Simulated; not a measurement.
# NiC2S2N2: which magnetic order is lowest

Wanted: the moments of NiC2S2N2 and the energy of each order that was tried.

Calculated with an electronic-structure code; PBEsol with U = 6 eV on Ni d; plane-wave spin-polarised DFT, collinear, default PAW files, self-consistent single point.

This is a report of a sequence of runs, with most program output left out.

### Step 1. The starting structure

Symmetry: C2/m, No. 12, monoclinic system. The conventional cell has a = 10.507 Å, b = 3.619 Å, c = 6.163 Å, α = 90.00°, β = 107.51°, γ = 90.00°. Nearest to Ni lie 2 N at 1.98 Å and 4 S at 2.48 Å. C has 1 N at 1.19 Å and 1 S at 1.59 Å nearest. S has 1 C at 1.59 Å and 2 Ni at 2.48 Å nearest. Nearest to N lie 1 C at 1.19 Å and 1 Ni at 1.98 Å. Farther neighbours and most contacts between anions are not listed.

Coordinates:

```
Ni C S N
1.0
     5.25350   -1.80944    0.00000
     5.25350    1.80944    0.00000
    -1.85403    0.00000    5.87701
Ni C S N
1 2 2 2
Direct
  0.00000 0.00000 0.00000
  0.76330 0.76330 0.20860
  0.23670 0.23670 0.79140
  0.62220 0.62220 0.25430
  0.37780 0.37780 0.74570
  0.86750 0.86750 0.16990
  0.13250 0.13250 0.83010
```

### Step 2. Order 1, typed as ferro +

The density is converged from the given moments; the state reached depends on that start.

All moments start parallel, the simplest order.

File input.yaml:

```yaml
crystal:
  lattice:
    - [5.2535, -1.809445, 0.0]
    - [5.2535, 1.809445, 0.0]
    - [-1.8540286848, 0.0, 5.8770086257]
  atoms:
    - { symbol: Ni, position: [0.0, 0.0, 0.0], spin: 2.0 }
    - { symbol: C, position: [0.7633, 0.7633, 0.2086] }
    - { symbol: C, position: [0.2367, 0.2367, 0.7914] }
    - { symbol: S, position: [0.6222, 0.6222, 0.2543] }
    - { symbol: S, position: [0.3778, 0.3778, 0.7457] }
    - { symbol: "N", position: [0.8675, 0.8675, 0.1699] }
    - { symbol: "N", position: [0.1325, 0.1325, 0.8301] }
magnetization:
  spin_polarized: true
kpoints:
  mp_grid: { grid: [10, 10, 6] }
hamiltonian:
  xc: pbesol
  hubbard:
    sites: [{ species: Ni, l: d, u_eff: 6.0 }]
    projectors: ortho-atomic
scf:
  occupations: { method: fermi_dirac, width: 0.1 }
checkpoint:
  write: ground.run
  compress: false
  write_wavefunctions: false
  write_every: 100000
```

Run with:

```console
dft run input.yaml --threads 4 --pin off --max-ram 15360MiB --backend cpu --events-out ev --progress --plain --runs-dir out
```

Run time: 2.2 min. Hardware: 4 threads of Arm Neoverse V1, shared host; peak memory 4.7 GiB.

Site moment by atom:

```tsv
atom	site moment (μB)
Ni1	1.51
C2	0.00
C3	0.00
S4	0.04
S5	0.04
N6	0.04
N7	0.04
```

The run ends ferromagnetic, with moments up to 1.51 μB.

### Step 3. Run 2 (antiferro q=(0,1/2,0) +−)

Wavevectors q are in fractions of the reciprocal vectors of the first cell as typed.

Now an order with opposed moments, at the same cutoff and smearing.

The shells start from the occupation matrices of the lowest run so far, in the hope that the orders share one orbital state.

This order needs a doubled cell of 14 atoms.

File input.yaml:

```yaml
crystal:
  lattice:
    - [5.2535, -1.809445, 0.0]
    - [10.507, 3.61889, 0.0]
    - [-1.8540286848, 0.0, 5.8770086257]
  atoms:
    - { symbol: Ni, position: [0.0, 0.0, 0.0], spin: 2.0 }
    - { symbol: Ni, position: [0.0, 0.5, 0.0], spin: -2.0 }
    - { symbol: C, position: [0.7633, 0.38165, 0.2086] }
    - { symbol: C, position: [0.7633, 0.88165, 0.2086] }
    - { symbol: C, position: [0.2367, 0.11835, 0.7914] }
    - { symbol: C, position: [0.2367, 0.61835, 0.7914] }
    - { symbol: S, position: [0.6222, 0.3111, 0.2543] }
    - { symbol: S, position: [0.6222, 0.8111, 0.2543] }
    - { symbol: S, position: [0.3778, 0.1889, 0.7457] }
    - { symbol: S, position: [0.3778, 0.6889, 0.7457] }
    - { symbol: "N", position: [0.8675, 0.43375, 0.1699] }
    - { symbol: "N", position: [0.8675, 0.93375, 0.1699] }
    - { symbol: "N", position: [0.1325, 0.06625, 0.8301] }
    - { symbol: "N", position: [0.1325, 0.56625, 0.8301] }
magnetization:
  spin_polarized: true
kpoints:
  mp_grid: { grid: [10, 5, 6] }
hamiltonian:
  xc: pbesol
  hubbard:
    occupation_matrices:
      a0_more:
        matrix:
          - [0.9933, 0.0007, 0.0, 0.0038, 0.0]
          - [0.0007, 0.9927, 0.0, -0.0032, 0.0]
          - [0.0, 0.0, 0.9923, 0.0, -0.002]
          - [0.0038, -0.0032, 0.0, 0.9891, 0.0]
          - [0.0, 0.0, -0.002, 0.0, 0.9921]
      a0_less:
        matrix:
          - [0.9842, 0.0451, 0.0, 0.0405, 0.0]
          - [0.0451, 0.5304, 0.0, -0.3659, 0.0]
          - [0.0, 0.0, 0.4691, 0.0, 0.3168]
          - [0.0405, -0.3659, 0.0, 0.6968, 0.0]
          - [0.0, 0.0, 0.3168, 0.0, 0.7877]
    sites:
      - { site: 0, l: d, u_eff: 6.0, starting_ns: [{ spin: up, occupation_matrix: a0_more }, { spin: down, occupation_matrix: a0_less }] }
      - { site: 1, l: d, u_eff: 6.0, starting_ns: [{ spin: up, occupation_matrix: a0_less }, { spin: down, occupation_matrix: a0_more }] }
    projectors: ortho-atomic
scf:
  occupations: { method: fermi_dirac, width: 0.1 }
  lower_state_search: "off"
checkpoint:
  write: ground.run
  compress: false
  write_wavefunctions: false
  write_every: 100000
```

Run time: 3.1 min. Hardware: 4 threads; peak memory 3.4 GiB; 12 min of CPU time.

Site moment by atom:

```tsv
atom	site moment (μB)
Ni1	1.50
Ni2	-1.50
C3	0.00
C4	0.00
C5	0.00
C6	0.00
S7	0.00
S8	0.00
S9	0.00
S10	0.00
N11	-0.02
N12	0.02
N13	0.02
N14	-0.02
```

The run ends antiferromagnetic, with moments up to 1.50 μB, 1.18 meV an atom above the first run in free energy.

### Step 4. Run 3 (antiferro q=(0,1/2,1/2) +−)

To compare like with like, the orbital state of the lowest run so far is carried over.

The cell is doubled to 14 atoms to hold this order.

This run holds the same structure in another cell (c 6.163 → 7.026 Å, α 106.5 → 57.2°, β 106.5 → 68.1°).

input.yaml, the sections that differ from step 3:

```yaml
crystal:
  lattice:
    - [5.2535, -1.809445, 0.0]
    - [10.507, 3.61889, 0.0]
    - [3.3994713152, 1.809445, 5.8770086257]
  atoms:
    - { symbol: Ni, position: [0.0, 0.0, 0.0], spin: 2.0 }
    - { symbol: Ni, position: [0.0, 0.5, 0.0], spin: -2.0 }
    - { symbol: C, position: [0.7633, 0.27735, 0.2086] }
    - { symbol: C, position: [0.7633, 0.77735, 0.2086] }
    - { symbol: C, position: [0.2367, 0.72265, 0.7914] }
    - { symbol: C, position: [0.2367, 0.22265, 0.7914] }
    - { symbol: S, position: [0.6222, 0.18395, 0.2543] }
    - { symbol: S, position: [0.6222, 0.68395, 0.2543] }
    - { symbol: S, position: [0.3778, 0.81605, 0.7457] }
    - { symbol: S, position: [0.3778, 0.31605, 0.7457] }
    - { symbol: "N", position: [0.8675, 0.3488, 0.1699] }
    - { symbol: "N", position: [0.8675, 0.8488, 0.1699] }
    - { symbol: "N", position: [0.1325, 0.6512, 0.8301] }
    - { symbol: "N", position: [0.1325, 0.1512, 0.8301] }
kpoints:
  mp_grid: { grid: [9, 5, 5] }
# magnetization, hamiltonian, scf, checkpoint: as in step 3
```

The job ended after 2.6 min (4 threads; peak memory 2.7 GiB).

Site moment by atom:

```tsv
atom	site moment (μB)
Ni1	1.50
Ni2	-1.50
C3	0.00
C4	0.00
C5	0.00
C6	0.00
S7	0.00
S8	0.00
S9	0.00
S10	0.00
N11	-0.02
N12	0.02
N13	-0.02
N14	0.02
```

The run ends antiferromagnetic, with moments up to 1.50 μB, 1.19 meV an atom above the first run in free energy.

### Step 5. Start 4: antiferro q=(0,0,1/2) +−

To compare like with like, the orbital state of the lowest run so far is carried over.

This order needs a doubled cell of 14 atoms.

This run holds the same structure in another cell (b 11.113 → 5.556 Å, c 7.026 → 12.325 Å, α 57.2 → 106.5°, β 68.1 → 106.5°).

input.yaml, the sections that differ from step 4:

```yaml
crystal:
  lattice:
    - [5.2535, -1.809445, 0.0]
    - [5.2535, 1.809445, 0.0]
    - [-3.7080573696, 0.0, 11.7540172514]
  atoms:
    - { symbol: Ni, position: [0.0, 0.0, 0.0], spin: 2.0 }
    - { symbol: Ni, position: [0.0, 0.0, 0.5], spin: -2.0 }
    - { symbol: C, position: [0.7633, 0.7633, 0.1043] }
    - { symbol: C, position: [0.7633, 0.7633, 0.6043] }
    - { symbol: C, position: [0.2367, 0.2367, 0.3957] }
    - { symbol: C, position: [0.2367, 0.2367, 0.8957] }
    - { symbol: S, position: [0.6222, 0.6222, 0.12715] }
    - { symbol: S, position: [0.6222, 0.6222, 0.62715] }
    - { symbol: S, position: [0.3778, 0.3778, 0.37285] }
    - { symbol: S, position: [0.3778, 0.3778, 0.87285] }
    - { symbol: "N", position: [0.8675, 0.8675, 0.08495] }
    - { symbol: "N", position: [0.8675, 0.8675, 0.58495] }
    - { symbol: "N", position: [0.1325, 0.1325, 0.41505] }
    - { symbol: "N", position: [0.1325, 0.1325, 0.91505] }
kpoints:
  mp_grid: { grid: [10, 10, 3] }
# magnetization, hamiltonian, scf, checkpoint: as in step 4
```

Elapsed: 67 s, on 4 threads; peak memory 2.1 GiB.

The run ends antiferromagnetic, with moments up to 1.50 μB, 0.330 meV an atom below the first run in free energy.

### Step 6. Run 5 (antiferro q=(1/2,1/2,0) +−)

To compare like with like, the orbital state of the lowest run so far is carried over.

This order needs a doubled cell of 14 atoms.

This run holds the same structure in another cell (a 5.556 → 11.113 Å, b 5.556 → 10.507 Å, c 12.325 → 6.163 Å, α 106.5 → 107.5°, γ 38.0 → 19.0°).

File input.yaml:

```yaml
crystal:
  lattice:
    - [10.507, -3.61889, 0.0]
    - [10.507, 0.0, 0.0]
    - [-1.8540286848, 0.0, 5.8770086257]
  atoms:
    - { symbol: Ni, position: [0.0, 0.0, 0.0], spin: 2.0 }
    - { symbol: Ni, position: [0.5, 0.0, 0.0], spin: -2.0 }
    - { symbol: C, position: [0.0, 0.7633, 0.2086] }
    - { symbol: C, position: [0.5, 0.7633, 0.2086] }
    - { symbol: C, position: [0.0, 0.2367, 0.7914] }
    - { symbol: C, position: [0.5, 0.2367, 0.7914] }
    - { symbol: S, position: [0.0, 0.6222, 0.2543] }
    - { symbol: S, position: [0.5, 0.6222, 0.2543] }
    - { symbol: S, position: [0.0, 0.3778, 0.7457] }
    - { symbol: S, position: [0.5, 0.3778, 0.7457] }
    - { symbol: "N", position: [0.0, 0.8675, 0.1699] }
    - { symbol: "N", position: [0.5, 0.8675, 0.1699] }
    - { symbol: "N", position: [0.0, 0.1325, 0.8301] }
    - { symbol: "N", position: [0.5, 0.1325, 0.8301] }
magnetization:
  spin_polarized: true
kpoints:
  mp_grid: { grid: [5, 10, 6] }
hamiltonian:
  xc: pbesol
  hubbard:
    occupation_matrices:
      a0_more:
        matrix:
          - [0.9932, 0.0007, 0.0, 0.0038, 0.0]
          - [0.0007, 0.9927, 0.0, -0.0033, 0.0]
          - [0.0, 0.0, 0.9923, 0.0, -0.0019]
          - [0.0038, -0.0033, 0.0, 0.9891, 0.0]
          - [0.0, 0.0, -0.0019, 0.0, 0.992]
      a0_less:
        matrix:
          - [0.9842, 0.045, 0.0, 0.0404, 0.0]
          - [0.045, 0.5303, 0.0, -0.3659, 0.0]
          - [0.0, 0.0, 0.4705, 0.0, 0.3162]
          - [0.0404, -0.3659, 0.0, 0.6968, 0.0]
          - [0.0, 0.0, 0.3162, 0.0, 0.788]
    sites:
      - { site: 0, l: d, u_eff: 6.0, starting_ns: [{ spin: up, occupation_matrix: a0_more }, { spin: down, occupation_matrix: a0_less }] }
      - { site: 1, l: d, u_eff: 6.0, starting_ns: [{ spin: up, occupation_matrix: a0_less }, { spin: down, occupation_matrix: a0_more }] }
    projectors: ortho-atomic
scf:
  occupations: { method: fermi_dirac, width: 0.1 }
  lower_state_search: "off"
checkpoint:
  write: ground.run
  compress: false
  write_wavefunctions: false
  write_every: 100000
```

The job ended after 2.6 min (4 threads; peak memory 2.4 GiB).

The run ends antiferromagnetic, with moments up to 1.50 μB, 0.143 meV an atom below the first run in free energy.

### Step 7. Start 6: antiferro q=(1/2,1/2,1/2) +−

The shells start from the occupation matrices of the lowest run so far, in the hope that the orders share one orbital state.

This order needs a doubled cell of 14 atoms.

This run holds the same structure in another cell (c 6.163 → 7.026 Å, α 107.5 → 61.1°, β 106.5 → 57.2°).

input.yaml, the sections that differ from step 6:

```yaml
crystal:
  lattice:
    - [10.507, -3.61889, 0.0]
    - [10.507, 0.0, 0.0]
    - [3.3994713152, -1.809445, 5.8770086257]
  atoms:
    - { symbol: Ni, position: [0.0, 0.0, 0.0], spin: 2.0 }
    - { symbol: Ni, position: [0.5, 0.0, 0.0], spin: -2.0 }
    - { symbol: C, position: [0.8957, 0.7633, 0.2086] }
    - { symbol: C, position: [0.3957, 0.7633, 0.2086] }
    - { symbol: C, position: [0.6043, 0.2367, 0.7914] }
    - { symbol: C, position: [0.1043, 0.2367, 0.7914] }
    - { symbol: S, position: [0.87285, 0.6222, 0.2543] }
    - { symbol: S, position: [0.37285, 0.6222, 0.2543] }
    - { symbol: S, position: [0.62715, 0.3778, 0.7457] }
    - { symbol: S, position: [0.12715, 0.3778, 0.7457] }
    - { symbol: "N", position: [0.91505, 0.8675, 0.1699] }
    - { symbol: "N", position: [0.41505, 0.8675, 0.1699] }
    - { symbol: "N", position: [0.58495, 0.1325, 0.8301] }
    - { symbol: "N", position: [0.08495, 0.1325, 0.8301] }
kpoints:
  mp_grid: { grid: [9, 9, 9] }
# magnetization, hamiltonian, scf, checkpoint: as in step 6
```

It took 2.1 min on 4 threads; peak memory 4 GiB.

The run ends antiferromagnetic, with moments up to 1.50 μB, 0.177 meV an atom above the first run in free energy.

### Step 8. Run 7 (ferro +)

An open shell under U can end in several orbital states, so this order is run again from the occupation matrices of the lowest run so far.

File input.yaml:

```yaml
crystal:
  lattice:
    - [5.2535, -1.809445, 0.0]
    - [5.2535, 1.809445, 0.0]
    - [-1.8540286848, 0.0, 5.8770086257]
  atoms:
    - { symbol: Ni, position: [0.0, 0.0, 0.0], spin: 2.0 }
    - { symbol: C, position: [0.7633, 0.7633, 0.2086] }
    - { symbol: C, position: [0.2367, 0.2367, 0.7914] }
    - { symbol: S, position: [0.6222, 0.6222, 0.2543] }
    - { symbol: S, position: [0.3778, 0.3778, 0.7457] }
    - { symbol: "N", position: [0.8675, 0.8675, 0.1699] }
    - { symbol: "N", position: [0.1325, 0.1325, 0.8301] }
magnetization:
  spin_polarized: true
kpoints:
  mp_grid: { grid: [10, 10, 6] }
hamiltonian:
  xc: pbesol
  hubbard:
    occupation_matrices:
      a0_more:
        matrix:
          - [0.9932, 0.0007, 0.0, 0.0038, 0.0]
          - [0.0007, 0.9927, 0.0, -0.0033, 0.0]
          - [0.0, 0.0, 0.9923, 0.0, -0.0019]
          - [0.0038, -0.0033, 0.0, 0.9891, 0.0]
          - [0.0, 0.0, -0.0019, 0.0, 0.992]
      a0_less:
        matrix:
          - [0.9842, 0.045, 0.0, 0.0404, 0.0]
          - [0.045, 0.5303, 0.0, -0.3659, 0.0]
          - [0.0, 0.0, 0.4705, 0.0, 0.3162]
          - [0.0404, -0.3659, 0.0, 0.6968, 0.0]
          - [0.0, 0.0, 0.3162, 0.0, 0.788]
    sites:
      - { site: 0, l: d, u_eff: 6.0, starting_ns: [{ spin: up, occupation_matrix: a0_more }, { spin: down, occupation_matrix: a0_less }] }
    projectors: ortho-atomic
scf:
  occupations: { method: fermi_dirac, width: 0.1 }
  lower_state_search: "off"
checkpoint:
  write: ground.run
  compress: false
  write_wavefunctions: false
  write_every: 100000
```

Elapsed: 40 s, on 4 threads; peak memory 1.3 GiB.

The run ends ferromagnetic, with moments up to 1.51 μB.

It ends on the same state as the earlier run of this order.

### Step 9. Run 8 (antiferro q=(0,1/2,0) +−)

The same order again, its shells started from the orbital state of the lowest run.

File input.yaml:

```yaml
crystal:
  lattice:
    - [5.2535, -1.809445, 0.0]
    - [10.507, 3.61889, 0.0]
    - [-1.8540286848, 0.0, 5.8770086257]
  atoms:
    - { symbol: Ni, position: [0.0, 0.0, 0.0], spin: 2.0 }
    - { symbol: Ni, position: [0.0, 0.5, 0.0], spin: -2.0 }
    - { symbol: C, position: [0.7633, 0.38165, 0.2086] }
    - { symbol: C, position: [0.7633, 0.88165, 0.2086] }
    - { symbol: C, position: [0.2367, 0.11835, 0.7914] }
    - { symbol: C, position: [0.2367, 0.61835, 0.7914] }
    - { symbol: S, position: [0.6222, 0.3111, 0.2543] }
    - { symbol: S, position: [0.6222, 0.8111, 0.2543] }
    - { symbol: S, position: [0.3778, 0.1889, 0.7457] }
    - { symbol: S, position: [0.3778, 0.6889, 0.7457] }
    - { symbol: "N", position: [0.8675, 0.43375, 0.1699] }
    - { symbol: "N", position: [0.8675, 0.93375, 0.1699] }
    - { symbol: "N", position: [0.1325, 0.06625, 0.8301] }
    - { symbol: "N", position: [0.1325, 0.56625, 0.8301] }
magnetization:
  spin_polarized: true
kpoints:
  mp_grid: { grid: [10, 5, 6] }
hamiltonian:
  xc: pbesol
  hubbard:
    occupation_matrices:
      a0_more:
        matrix:
          - [0.9932, 0.0007, 0.0, 0.0038, 0.0]
          - [0.0007, 0.9927, 0.0, -0.0033, 0.0]
          - [0.0, 0.0, 0.9923, 0.0, -0.0019]
          - [0.0038, -0.0033, 0.0, 0.9891, 0.0]
          - [0.0, 0.0, -0.0019, 0.0, 0.992]
      a0_less:
        matrix:
          - [0.9842, 0.045, 0.0, 0.0404, 0.0]
          - [0.045, 0.5303, 0.0, -0.3659, 0.0]
          - [0.0, 0.0, 0.4705, 0.0, 0.3162]
          - [0.0404, -0.3659, 0.0, 0.6968, 0.0]
          - [0.0, 0.0, 0.3162, 0.0, 0.788]
    sites:
      - { site: 0, l: d, u_eff: 6.0, starting_ns: [{ spin: up, occupation_matrix: a0_more }, { spin: down, occupation_matrix: a0_less }] }
      - { site: 1, l: d, u_eff: 6.0, starting_ns: [{ spin: up, occupation_matrix: a0_less }, { spin: down, occupation_matrix: a0_more }] }
    projectors: ortho-atomic
scf:
  occupations: { method: fermi_dirac, width: 0.1 }
  lower_state_search: "off"
checkpoint:
  write: ground.run
  compress: false
  write_wavefunctions: false
  write_every: 100000
```

Wall time 3.2 min (4 threads); peak memory 3.4 GiB; 13 min of CPU time.

The run ends antiferromagnetic, with moments up to 1.50 μB, 1.18 meV an atom above the first run in free energy.

It ends on the same state as the earlier run of this order.

### Step 10. Order 9, typed as antiferro q=(0,1/2,1/2) +−

The same order again, its shells started from the orbital state of the lowest run.

input.yaml, the sections that differ from step 9:

```yaml
crystal:
  lattice:
    - [5.2535, -1.809445, 0.0]
    - [10.507, 3.61889, 0.0]
    - [3.3994713152, 1.809445, 5.8770086257]
  atoms:
    - { symbol: Ni, position: [0.0, 0.0, 0.0], spin: 2.0 }
    - { symbol: Ni, position: [0.0, 0.5, 0.0], spin: -2.0 }
    - { symbol: C, position: [0.7633, 0.27735, 0.2086] }
    - { symbol: C, position: [0.7633, 0.77735, 0.2086] }
    - { symbol: C, position: [0.2367, 0.72265, 0.7914] }
    - { symbol: C, position: [0.2367, 0.22265, 0.7914] }
    - { symbol: S, position: [0.6222, 0.18395, 0.2543] }
    - { symbol: S, position: [0.6222, 0.68395, 0.2543] }
    - { symbol: S, position: [0.3778, 0.81605, 0.7457] }
    - { symbol: S, position: [0.3778, 0.31605, 0.7457] }
    - { symbol: "N", position: [0.8675, 0.3488, 0.1699] }
    - { symbol: "N", position: [0.8675, 0.8488, 0.1699] }
    - { symbol: "N", position: [0.1325, 0.6512, 0.8301] }
    - { symbol: "N", position: [0.1325, 0.1512, 0.8301] }
kpoints:
  mp_grid: { grid: [9, 5, 5] }
# magnetization, hamiltonian, scf, checkpoint: as in step 9
```

Run time: 2.7 min. Hardware: 4 threads; peak memory 2.8 GiB; 11 min of CPU time.

The run ends antiferromagnetic, with moments up to 1.50 μB, 1.19 meV an atom above the first run in free energy.

It ends on the same state as the earlier run of this order.

### Step 11. Energies of the orders

Lowest of the starts tried; no proof of the ground state. Ranking, by row:

```tsv
typed order	final state	order kept	energy over the lowest (meV an atom)	energy (meV a magnetic atom)	largest moment (μB)	net moment (μB a cell)	atoms
antiferro q=(0,0,1/2) +-	antiferromagnetic	yes	0	0	1.505	0	14
antiferro q=(1/2,1/2,0) +-	antiferromagnetic	yes	0.187	1.309	1.496	0	14
ferro +	ferromagnetic	yes	0.33	2.311	1.506	2	7
antiferro q=(1/2,1/2,1/2) +-	antiferromagnetic	yes	0.507	3.549	1.498	0	14
antiferro q=(0,1/2,0) +-	antiferromagnetic	yes	1.506	10.54	1.504	0	14
antiferro q=(0,1/2,1/2) +-	antiferromagnetic	yes	1.519	10.63	1.504	0	14
```

### Step 12. Outcome

| Property | Result |
| --- | --- |
| lowest state found | antiferromagnetic (typed antiferro q=(0,0,1/2) +−) |
| largest site moment in that state | 1.50 μB |
| net moment a cell in that state | 0 μB |
| next state | antiferromagnetic, 1.31 meV a magnetic atom higher |

**Reading.** Of the runs that finished, the antiferromagnetic state from the start «antiferro q=(0,0,1/2) +−» lies lowest, with moments up to 1.50 μB, 1.3 meV a magnetic atom below the next, another antiferromagnetic state. The two lowest states lie so close that the mesh, the functional or spin–orbit coupling could swap them. The moments on Ni change by no more than 1 % between the orders, so they keep their size.

To bear in mind: The k meshes of the cells are not all equivalent, which blurs small differences. Only 6 distinct collinear end states were compared; further patterns, canted and longer-period orders are not in the ranking. The cell is a database entry; whether it is the phase that this substance takes at low temperature was not checked, so the results belong to this structure alone. The program's own search for lower states was off in the run that this rests on.

[Logs and program files are shortened in this print: banners, set-up blocks, solver, clock and traceback lines can be left out without a mark of their own.]

[Logs are printed without paths, hosts, clocks, repeated set-up lines and the standing remarks that a program may print on its own settings, such as how far it seeks lower states.]

[Hosts, paths, dates, database ids (printed as entryN), source tags and the programs' standing remarks are cut or masked in the printed files.]

[Where a cell is said to come from a database of computed structures, the database is the Materials Project.]
